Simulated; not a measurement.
## The hydrogen interstitial H_i (antibonding, by N) in GaN (P6_3mc) at charge −1

Wanted: the geometry of H_i (antibonding, by N) at charge −1 in GaN (P6_3mc), and the states that it brings. We take a cell of 72 host atoms with 1 H put in.

Calculated with an electronic-structure code; plane-wave PAW DFT, r2SCAN; relaxation and single points of a defect supercell at fixed charge in a uniform background.

### 1. Set-up

The cell holds 73 atoms: 36 Ga, 36 N and 1 H. Its edges and angles: a = 9.263 Å, b = 9.263 Å, c = 10.057 Å, α = 90.0°, β = 90.0°, γ = 120.0°. It derives from GaN (space group P6_3mc). Nearest the centre at fractional (0.614, 0.562, 0.405): H73 at 0.00 Å, N35 at 1.00 Å, Ga58 at 1.81 Å, Ga34 at 1.81 Å, Ga33 at 1.83 Å, N67 at 2.34 Å, N43 at 2.34 Å, N60 at 2.68 Å. The cell carries charge −1.

Structure file:

```xyz
73
Lattice="9.2633 0.0000 0.0000 -4.6317 8.0223 0.0000 0.0000 0.0000 10.0566" Properties=species:S:1:pos:R:3 pbc="T T T"
Ga    1.5439    0.8914    2.5097
Ga    0.0000    1.7827    5.0238
N     1.5439    0.8914    4.4043
N     0.0000    1.7827    1.8901
Ga    1.5439    0.8914    7.5380
Ga    0.0000    1.7827   10.0521
N     1.5439    0.8914    9.4326
N     0.0000    1.7827    6.9184
Ga    0.0000    3.5655    2.5097
Ga   -1.5439    4.4568    5.0238
N     0.0000    3.5655    4.4043
N    -1.5439    4.4568    1.8901
Ga    0.0000    3.5655    7.5380
Ga   -1.5439    4.4568   10.0521
N     0.0000    3.5655    9.4326
N    -1.5439    4.4568    6.9184
Ga   -1.5439    6.2395    2.5097
Ga   -3.0878    7.1309    5.0238
N    -1.5439    6.2395    4.4043
N    -3.0878    7.1309    1.8901
Ga   -1.5439    6.2395    7.5380
Ga   -3.0878    7.1309   10.0521
N    -1.5439    6.2395    9.4326
N    -3.0878    7.1309    6.9184
Ga    4.6317    0.8914    2.5097
Ga    3.0878    1.7827    5.0238
N     4.6317    0.8914    4.4043
N     3.0878    1.7827    1.8901
Ga    4.6317    0.8914    7.5380
Ga    3.0878    1.7827   10.0521
N     4.6317    0.8914    9.4326
N     3.0878    1.7827    6.9184
Ga    3.0878    3.5655    2.5097
Ga    1.5439    4.4568    5.0238
N     3.0878    3.5655    4.4043
N     1.5439    4.4568    1.8901
Ga    3.0878    3.5655    7.5380
Ga    1.5439    4.4568   10.0521
N     3.0878    3.5655    9.4326
N     1.5439    4.4568    6.9184
Ga    1.5439    6.2395    2.5097
Ga    0.0000    7.1309    5.0238
N     1.5439    6.2395    4.4043
N     0.0000    7.1309    1.8901
Ga    1.5439    6.2395    7.5380
Ga    0.0000    7.1309   10.0521
N     1.5439    6.2395    9.4326
N     0.0000    7.1309    6.9184
Ga    7.7194    0.8914    2.5097
Ga    6.1755    1.7827    5.0238
N     7.7194    0.8914    4.4043
N     6.1755    1.7827    1.8901
Ga    7.7194    0.8914    7.5380
Ga    6.1755    1.7827   10.0521
N     7.7194    0.8914    9.4326
N     6.1755    1.7827    6.9184
Ga    6.1755    3.5655    2.5097
Ga    4.6317    4.4568    5.0238
N     6.1755    3.5655    4.4043
N     4.6317    4.4568    1.8901
Ga    6.1755    3.5655    7.5380
Ga    4.6317    4.4568   10.0521
N     6.1755    3.5655    9.4326
N     4.6317    4.4568    6.9184
Ga    4.6317    6.2395    2.5097
Ga    3.0878    7.1309    5.0238
N     4.6317    6.2395    4.4043
N     3.0878    7.1309    1.8901
Ga    4.6317    6.2395    7.5380
Ga    3.0878    7.1309   10.0521
N     4.6317    6.2395    9.4326
N     3.0878    7.1309    6.9184
H     3.0878    4.5076    4.0771
```

Known beforehand: the electronic dielectric constant, (5.83, 5.83, 6.02), and the static one, (10.10, 10.10, 11.19), computed on the host (DFPT, PBEsol, on the r2SCAN cell), and a cell off the functional's own equilibrium shifts the ionic part.

The relaxed host is scaled by −3.0 % along all axes; the dielectric constants are those of the unstrained host.

The cell's shortest repeat is 9.3 Å.

### 2. Relaxing the atoms, r2SCAN

Each atom starts 0.05 Å or so off its site in a random direction: a symmetric start keeps its symmetry, and would miss off-centre moves and Jahn–Teller distortions. Forces are taken at one point at (¼, ¼, ¼). The cell holds 1 electron more than the neutral one, with a uniform background that keeps it neutral on the whole.

Contents of qm1.relax/input.yaml:

```yaml
crystal:
  lattice:
    - [3.08777437, 0.0, 0.0]
    - [-1.54388718, 2.67409104, 0.0]
    - [0.0, 0.0, 5.02831667]
  atoms:
    - { symbol: Ga, position: [0.66666667, 0.33333333, 0.49910624] }
    - { symbol: Ga, position: [0.33333333, 0.66666667, 0.99910624] }
    - { symbol: "N", position: [0.66666667, 0.33333333, 0.87589376] }
    - { symbol: "N", position: [0.33333333, 0.66666667, 0.37589376] }
  supercell: [3, 3, 2]
  defects:
    - { interstitial: { symbol: H, position: [0.614274, 0.561881, 0.405413] } }
total_charge: -1
basis:
  ecutwfc: 500
  xc_grid: 2
hamiltonian:
  xc: r2scan
  pseudopotentials: { kind: paw, paw: { folder: soft_1 } }
kpoints:
  mp_grid: { grid: [1, 1, 1], shift: [0.25, 0.25, 0.25] }
scf:
  occupations: { method: fixed }
  max_iter: 100
output:
  forces: true
  charged_corrections: { epsilon: [5.83, 5.83, 6.02], static_epsilon: [10.1, 10.1, 11.19] }
relax:
  f_tol: 0.02
  max_steps: 80
  random_displacement: { amplitude: 0.05, seed: 9253 }
checkpoint:
  write: "../qm1.relax.run"
  compress: false
  write_wavefunctions: true
  write_every: 100000
```

Started as:

```sh
dft run input.yaml --threads 8 --pin off --max-ram 15073MiB --backend cpu --events-out ev --progress --plain --runs-dir out
```

Numbers of over 12 decimals in the logs are rounded to 6 here.

The log of the run:

```text
[... repeated set-up lines and file paths are left out, and long positions are rounded to six places ...]
Engine: dft, aarch64-unknown-linux-gnu
Pseudopotentials: kind: paw
Pseudopotential: Ga, paw, valence charge 13, recommended cutoff 500 eV (meta_gga), soft_1/Ga.paw
Pseudopotential: N, paw, valence charge 5, recommended cutoff 500 eV (meta_gga), soft_1/N.paw
Pseudopotential: H, paw, valence charge 1, recommended cutoff 500 eV (meta_gga), soft_1/H.paw
Functional definition: r2SCAN
  parameter k0 = 0.174
  parameter k1 = 0.065
  parameter a1 = 4.9479
  exchange = r2scan_x(k0 = k0, k1 = k1, a1 = a1)
  correlation = r2scan_c
Crystal: 73 atoms, lattice volume = 747.338 Å³
Basis set: ecut = 500 eV, 18937 PW (Γ), exchange–correlation on 144×144×150 points (8 copies of the dense FFT grid, shifted against one another)
Bands: 398, of which v1, the nominal top of the filled ones, is band 325 counted from 1 (324 counted from 0)
Symmetry: 1 space group operations
k-points: 1
Non-local potential: Ga, projectors of the file, l = 0: 2, l = 1: 2, l = 2: 3, l = 3: 1
Non-local potential: N, projectors of the file, l = 0: 2, l = 1: 2, l = 2: 1
Non-local potential: H, projectors of the file, l = 0: 2, l = 1: 1
PAW form: soft (Blöchl's): semilocal exchange-correlation on the pseudo side does not see the compensation charge
PAW frozen core: Ga, regenerated for the run's functional (the file was generated under x = pbe(κ = 0.804, μ = 0.219515), c = pbe(β = 0.066725))
PAW frozen core: N, regenerated for the run's functional (the file was generated under x = pbe(κ = 0.804, μ = 0.219515), c = pbe(β = 0.066725))
PAW one-centre angular grid: Ga, 590 points (default); XC on 160 Gauss nodes
PAW one-centre angular grid: N, 302 points (default); XC on 160 Gauss nodes
PAW one-centre angular grid: H, 302 points (default); XC on 160 Gauss nodes
Initial density: superposition of atomic densities (chi_scale 0.1, normalization cell, long waves kept (reshape's long-wave potential 0.05 eV rms))
Initial wavefunctions: pseudopotential atomic-orbital guess
Functional: x = r2scan, c = r2scan; τ floored in thin density (d = 2e-4 eV/Å³)
SCF iter   1: F=—  HF=-150359.251637 eV  |F-HF|=—  |Δ(HF+E_count)|=         —  Δρ=1.24e-1  dr2=9.87e1  dr2_τ=1.34e1  ethr=3.10e-3  ⟨swp⟩=5.0  Hψ=1087  notcnv=0  defer=71
preconditioner: auto → Resta (q_TF=auto, 2.666 Å⁻¹)  ε∞=4.5  [insulator: Δε(μ)=0.745 eV  Ē_g=18.466 eV  n_scr=236 (ndim 8)  ℏωp=34.6 eV  f_vac=0.000  ε∞_Penn≈4.5]
SCF iter   2: F=—  HF=-150338.889667 eV  |F-HF|=—  |Δ(HF+E_count)|=    2.04e1  Δρ=5.32e-2  dr2=1.28e1  dr2_τ=1.46e0  ethr=3.10e-3  ⟨swp⟩=3.0  Hψ=767  notcnv=0  defer=70
SCF iter   3: F=—  HF=-150340.756493 eV  |F-HF|=—  |Δ(HF+E_count)|=    1.87e0  Δρ=1.93e-2  dr2=2.02e0  dr2_τ=1.21e-1  ethr=1.98e-3  ⟨swp⟩=2.0  Hψ=660  notcnv=0  defer=68
SCF iter   4: F=—  HF=-150340.811041 eV  |F-HF|=—  |Δ(HF+E_count)|=   5.45e-2  Δρ=6.58e-3  dr2=6.65e-1  dr2_τ=3.79e-2  ethr=3.10e-4  ⟨swp⟩=3.0  Hψ=660  notcnv=0  defer=71
SCF iter   5: F=—  HF=-150340.749128 eV  |F-HF|=—  |Δ(HF+E_count)|=   6.19e-2  Δρ=2.63e-3  dr2=3.74e-2  dr2_τ=1.88e-3  ethr=1.02e-4  ⟨swp⟩=3.0  Hψ=763  notcnv=0  defer=71
SCF iter   6: F=—  HF=-150340.766862 eV  |F-HF|=—  |Δ(HF+E_count)|=   1.77e-2  Δρ=6.93e-4  dr2=3.63e-3  dr2_τ=2.04e-4  ethr=5.75e-6  ⟨swp⟩=3.0  Hψ=659  notcnv=0  defer=71
SCF iter   7: F=—  HF=-150340.765985 eV  |F-HF|=—  |Δ(HF+E_count)|=   8.77e-4  Δρ=1.96e-4  dr2=2.55e-4  dr2_τ=1.26e-5  ethr=5.58e-7  ⟨swp⟩=2.0  Hψ=725  notcnv=0  defer=71
SCF iter   8: F=—  HF=-150340.765928 eV  |F-HF|=—  |Δ(HF+E_count)|=   5.70e-5  Δρ=6.16e-5  dr2=1.71e-5  dr2_τ=1.16e-6  ethr=3.92e-8  ⟨swp⟩=2.0  Hψ=655  notcnv=0  defer=71
SCF iter   9: F=-150340.765954 eV  HF=-150340.765957 eV  |F-HF|=3.35e-6  |Δ(HF+E_count)|=   2.92e-5  Δρ=3.54e-5  dr2=8.03e-6  dr2_τ=1.10e-6  ethr=1.54e-9  ⟨swp⟩=4.0  Hψ=1377  notcnv=0
SCF 1 converged in 9 iterations: F = -150340.765954 eV  dr2 = 8.03e-6
  greatest PAW one-centre occupation: 0.995 electrons in one spin orbital (limit 2), on the Ga atom at site 33 (counted from 0), in its partial waves of l = 2
relax step   1: F+E_penalty+E_count = -150340.76595355 eV  Δ(F+E_penalty+E_count) = +0.000e0 eV  max|allowed force component| = 3.261e0 eV/Å  Δτ_max = 0.0000 Å  (9 SCF iters, dr2 threshold 1.00e-5 eV, accepted)
[... the SCF cycles and remarks between the steps are left out from here to the last step ...]
relax step   2: F+E_penalty+E_count = -150342.61998357 eV  Δ(F+E_penalty+E_count) = -1.854e0 eV  max|allowed force component| = 1.686e0 eV/Å  Δτ_max = 0.0911 Å  (6 SCF iters, dr2 threshold 1.00e-4 eV, accepted)
relax step   3: F+E_penalty+E_count = -150343.62713797 eV  Δ(F+E_penalty+E_count) = -1.007e0 eV  max|allowed force component| = 2.179e0 eV/Å  Δτ_max = 0.1971 Å  (6 SCF iters, dr2 threshold 1.00e-4 eV, accepted)
relax step   4: F+E_penalty+E_count = -150344.51527456 eV  Δ(F+E_penalty+E_count) = -8.881e-1 eV  max|allowed force component| = 3.292e0 eV/Å  Δτ_max = 0.1951 Å  (6 SCF iters, dr2 threshold 1.00e-4 eV, accepted)
relax step   5: F+E_penalty+E_count = -150345.84107831 eV  Δ(F+E_penalty+E_count) = -1.326e0 eV  max|allowed force component| = 3.247e0 eV/Å  Δτ_max = 0.1952 Å  (6 SCF iters, dr2 threshold 1.00e-4 eV, accepted)
relax step   6: F+E_penalty+E_count = -150347.03530035 eV  Δ(F+E_penalty+E_count) = -1.194e0 eV  max|allowed force component| = 1.572e0 eV/Å  Δτ_max = 0.1956 Å  (5 SCF iters, dr2 threshold 1.00e-4 eV, accepted)
relax step   7: F+E_penalty+E_count = -150347.41327264 eV  Δ(F+E_penalty+E_count) = -3.780e-1 eV  max|allowed force component| = 5.650e-1 eV/Å  Δτ_max = 0.1947 Å  (5 SCF iters, dr2 threshold 1.00e-4 eV, accepted)
relax step   8: F+E_penalty+E_count = -150347.47034606 eV  Δ(F+E_penalty+E_count) = -5.707e-2 eV  max|allowed force component| = 3.731e-1 eV/Å  Δτ_max = 0.1674 Å  (6 SCF iters, dr2 threshold 4.12e-5 eV, accepted)
relax step   9: F+E_penalty+E_count = -150347.49809994 eV  Δ(F+E_penalty+E_count) = -2.775e-2 eV  max|allowed force component| = 2.752e-2 eV/Å  Δτ_max = 0.0579 Å  (5 SCF iters, dr2 threshold 1.80e-5 eV, accepted)
SCF iter   1: F=—  HF=-150347.497975 eV  |F-HF|=—  |Δ(HF+E_count)|=         —  Δρ=5.70e-4  dr2=8.40e-4  dr2_τ=2.62e-3  ethr=1.18e-6  ⟨swp⟩=4.0  Hψ=899  notcnv=0  defer=71
SCF iter   2: F=—  HF=-150347.498636 eV  |F-HF|=—  |Δ(HF+E_count)|=   6.61e-4  Δρ=2.99e-4  dr2=2.29e-4  dr2_τ=3.36e-6  ethr=1.29e-7  ⟨swp⟩=2.0  Hψ=759  notcnv=0  defer=70
SCF iter   3: F=—  HF=-150347.498651 eV  |F-HF|=—  |Δ(HF+E_count)|=   1.56e-5  Δρ=3.73e-5  dr2=7.71e-6  dr2_τ=8.63e-7  ethr=3.53e-8  ⟨swp⟩=2.0  Hψ=645  notcnv=0  defer=67
SCF iter   4: F=—  HF=-150347.498416 eV  |F-HF|=—  |Δ(HF+E_count)|=   2.35e-4  Δρ=1.87e-5  dr2=1.80e-6  dr2_τ=1.40e-7  ethr=1.19e-9  ⟨swp⟩=2.0  Hψ=656  notcnv=0  defer=67
SCF iter   5: F=—  HF=-150347.498415 eV  |F-HF|=—  |Δ(HF+E_count)|=   7.71e-7  Δρ=7.00e-6  dr2=2.85e-7  dr2_τ=1.02e-8  ethr=2.77e-10  ⟨swp⟩=2.0  Hψ=656  notcnv=0  defer=67
SCF iter   6: F=-150347.498415 eV  HF=-150347.498415 eV  |F-HF|=4.98e-9  |Δ(HF+E_count)|=   4.45e-8  Δρ=1.79e-6  dr2=2.02e-8  dr2_τ=3.36e-9  ethr=1.54e-11  ⟨swp⟩=4.0  Hψ=1322  notcnv=0
SCF 10 converged in 6 iterations: F = -150347.498415 eV  dr2 = 2.02e-8
relax step  10: F+E_penalty+E_count = -150347.49841512 eV  Δ(F+E_penalty+E_count) = -3.152e-4 eV  max|allowed force component| = 7.284e-3 eV/Å  Δτ_max = 0.0036 Å  (6 SCF iters, accepted)
NSCF: frozen V_eff on 1 k-points
the band table was solved once a step of the walk had ended and its energy, with any forces and stress, was formed, with the checks that follow a solve (1492 applications of the Hamiltonian). They found nothing against the state; [...]
iter 1 solved again at ethr=3.14e-12 eV; its pass at ethr=3.10e-3 eV (dr2=2.04e-8 eV) is discarded
SCF iter   1: F=—  HF=-150347.498415 eV  |F-HF|=—  |Δ(HF+E_count)|=         —  Δρ=1.79e-6  dr2=2.02e-8  dr2_τ=3.36e-9  ethr=3.14e-12  ⟨swp⟩=2.0  Hψ=1327  notcnv=0
SCF iter   2: F=-150347.498415 eV  HF=-150347.498415 eV  |F-HF|=6.00e-9  |Δ(HF+E_count)|=   7.89e-9  Δρ=9.79e-7  dr2=5.52e-9  dr2_τ=3.74e-10  ethr=3.11e-12  ⟨swp⟩=3.0  Hψ=1048  notcnv=0
SCF 11 converged in 2 iterations: F = -150347.498415 eV  dr2 = 5.52e-9
NSCF: frozen V_eff on 1 k-points
the band table was solved once a step of the walk had ended and its energy, with any forces and stress, was formed, with the checks that follow a solve (1118 applications of the Hamiltonian). They found nothing against the state; [...]
SCF converged after 2 iterations
Free energy (F): -150347.498415 eV
Harris-Foulkes:  -150347.498415 eV  (|F-HF|=6.00e-9)
Internal energy: -150347.498415 eV  (E = F + TS)
E sigma→0 (E₀):  -150347.498415 eV
Fermi energy:    12.116809 eV
--- Per-component energies (eV) ---
  E_band       = 311.616639
  E_kinetic    = 8841.695016
  E_local      = -48312.297562  (includes V_loc(G=0)·N_el)
  E_nonlocal   = -1894.918997
  E_hartree    = 31417.064018
  E_xc         = -4246.455866
  E_vxc        = -5146.083457  (∫ρ·V_xc dr)
  E_paw        = -77105.144927  (= ΣΔE_a)
  E_vpaw       = -16289.703953  (= ΣTr[D̂ρ^β])
  E_aug_tail   = 0.001298  (compensation charges beyond the density's cutoff)
  E_vtau       = 278.796195  (kinetic-family band-sum trace: ∫τ·v_τ [+ j·A + Jᵃ·Aᵃ] dr)
  E_ewald      = -59022.866710
  E_core_change = -24.574685  (= ΣΔE_core)
  E_smearing   = -0.000000  (= −TS)
  E_closure    = 0.000000  (closes the sum)
  E_deformation_potential = -19.866015  (in the stress; not in F)
  Σ components = -150347.498415   (vs F -150347.498415, Δ=0.00e0)
--- Forces (eV/Å), atoms counted from 1 ---
  atom   1  Ga    -0.00151463    -0.00279074     0.00093271
  atom   2  Ga     0.00144489     0.00095203    -0.00097129
  [... 30 atoms left out ...]
  atom  33  Ga     0.00115191     0.00069871     0.00394295
  atom  34  Ga     0.00324137     0.00402562    -0.00083191
  atom  35  N      0.00223202    -0.00174392     0.00433697
  atom  36  N     -0.00383084     0.00071351    -0.00285532
  [... 6 atoms left out ...]
  atom  43  N      0.00167880     0.00605059    -0.00532341
  [... 14 atoms left out ...]
  atom  58  Ga    -0.00272848     0.00375783    -0.00307383
  [... 1 atom left out ...]
  atom  60  N      0.00217594     0.00018421    -0.00511301
  [... 5 atoms left out ...]
  atom  66  Ga     0.00140630    -0.00353900    -0.00108201
  atom  67  N     -0.00211349     0.00098869    -0.00323384
  [... 5 atoms left out ...]
  atom  73  H      0.00110776     0.00195475    -0.00129235
  max |Σ_I F_I| component: 7.00e-3 eV/Å
--- Charged-cell corrections in eV (Makov–Payne, q = -1.000 e, ε = [10.100, 10.100, 11.190]) ---
  F (periodic)     = -150347.498415  (uncorrected; the corrections below are reported, never added to it)
  E_corr1          = +0.216368  (monopole, q²α_M/2ε̄L, of the cell on which ε is isotropic)
  F Makov-Payne    = -150347.282047  (F + E_corr1; no measured alignment; for a localised charge, not one spread in a band: unchecked)
  no potential alignment in this run, which stands beside a crystal: run the host's input off dft write-host-input, and read the two finished runs by dft place-levels (neither reads a slab, a wire or a sheet, whose cell leaves a vacuum)
--- Band table (eV) ---
  k-point 0: bands = ["-6.4726", "-6.2237", "-6.1906", "-6.1029", [... 390 left out ...] "20.7700", "20.8123", "21.0337", "21.1118"]
--- Relaxed structure (10 steps of the walk, 10 accepted, 0 SCFs on fresh bases) ---
  F+E_penalty+E_count = -150347.49841512 eV   max|allowed force component| = 7.284e-3 eV/Å
  atoms:
    - { symbol: Ga, position: [0.221575, 0.109120, 0.250589] }
    - { symbol: Ga, position: [0.109773, 0.220718, 0.499500] }
    [... 30 atoms left out ...]
    - { symbol: Ga, position: [0.561083, 0.456890, 0.253673] }
    - { symbol: Ga, position: [0.444572, 0.555158, 0.499578] }
    - { symbol: N, position: [0.550552, 0.436396, 0.444602] }
    - { symbol: N, position: [0.433838, 0.549514, 0.181322] }
    [... 6 atoms left out ...]
    - { symbol: N, position: [0.550485, 0.779681, 0.443982] }
    [... 14 atoms left out ...]
    - { symbol: Ga, position: [0.775312, 0.555209, 0.499704] }
    [... 1 atom left out ...]
    - { symbol: N, position: [0.781077, 0.549622, 0.181775] }
    [... 5 atoms left out ...]
    - { symbol: Ga, position: [0.775112, 0.885832, 0.499530] }
    - { symbol: N, position: [0.893998, 0.779967, 0.444628] }
    [... 5 atoms left out ...]
    - { symbol: H, position: [0.665202, 0.665259, 0.317724] }
```

Run time: 2.5 min. Hardware: 8 threads of Arm Neoverse V1, shared host; peak memory 2.7 GiB; 19 min of CPU time.

Step by step:

| step | energy less that of the first step (eV) | largest force component (eV/Å) |
| --- | --- | --- |
| 1 | 0.0000 | 3.2612 |
| 2 | -1.8540 | 1.6855 |
| 3 | -2.8612 | 2.1788 |
| 4 | -3.7493 | 3.2924 |
| 5 | -5.0751 | 3.2472 |
| 6 | -6.2693 | 1.5724 |
| 7 | -6.6473 | 0.5650 |
| 8 | -6.7044 | 0.3731 |
| 9 | -6.7321 | 0.0275 |
| 10 | -6.7325 | 0.0073 |

The atoms that moved most (Å, from the sites as typed, ahead of the random displacement, the mean shift of all atoms taken out):

| atom | dx | dy | dz | length |
| --- | --- | --- | --- | --- |
| H73 | 0.001 | 0.829 | -0.881 | 1.209 |
| Ga41 | 0.096 | -0.068 | 0.038 | 0.124 |
| Ga65 | -0.095 | -0.067 | 0.042 | 0.124 |
| Ga33 | 0.001 | 0.099 | 0.042 | 0.108 |
| N36 | -0.063 | -0.049 | -0.066 | 0.103 |
| N60 | 0.066 | -0.048 | -0.061 | 0.102 |
| N35 | -0.001 | -0.065 | 0.068 | 0.094 |
| N68 | 0.000 | 0.062 | -0.066 | 0.090 |

The largest force component ends at 0.0073 eV/Å, within the tolerance of 0.02 eV/Å. The energy fell by 6.73 eV, counted from the randomly displaced start.

Neighbours of H73 at the end:

| atom | distance (Å) |
| --- | --- |
| Ga33 | 1.791 |
| Ga65 | 1.792 |
| Ga41 | 1.793 |
| N43 | 2.234 |
| N67 | 2.236 |
| N35 | 2.236 |
| N60 | 2.306 |
| N36 | 2.308 |
| N68 | 2.308 |

(Part 1 of 2 ends here.)

[Logs are printed without paths, hosts, clocks, repeated set-up lines and the standing remarks that a program may print on its own settings, such as how far it seeks lower states.]

[Hosts, paths, dates, database ids (printed as entryN), source tags and the programs' standing remarks are cut or masked in the printed files.]

[A defect's name tells the site on which it was built; relaxed atoms can leave that site.]

[For some hosts the program warned that the k-mesh of the response run may be too coarse for force constants and the static dielectric constant; such warnings are not shown here.]
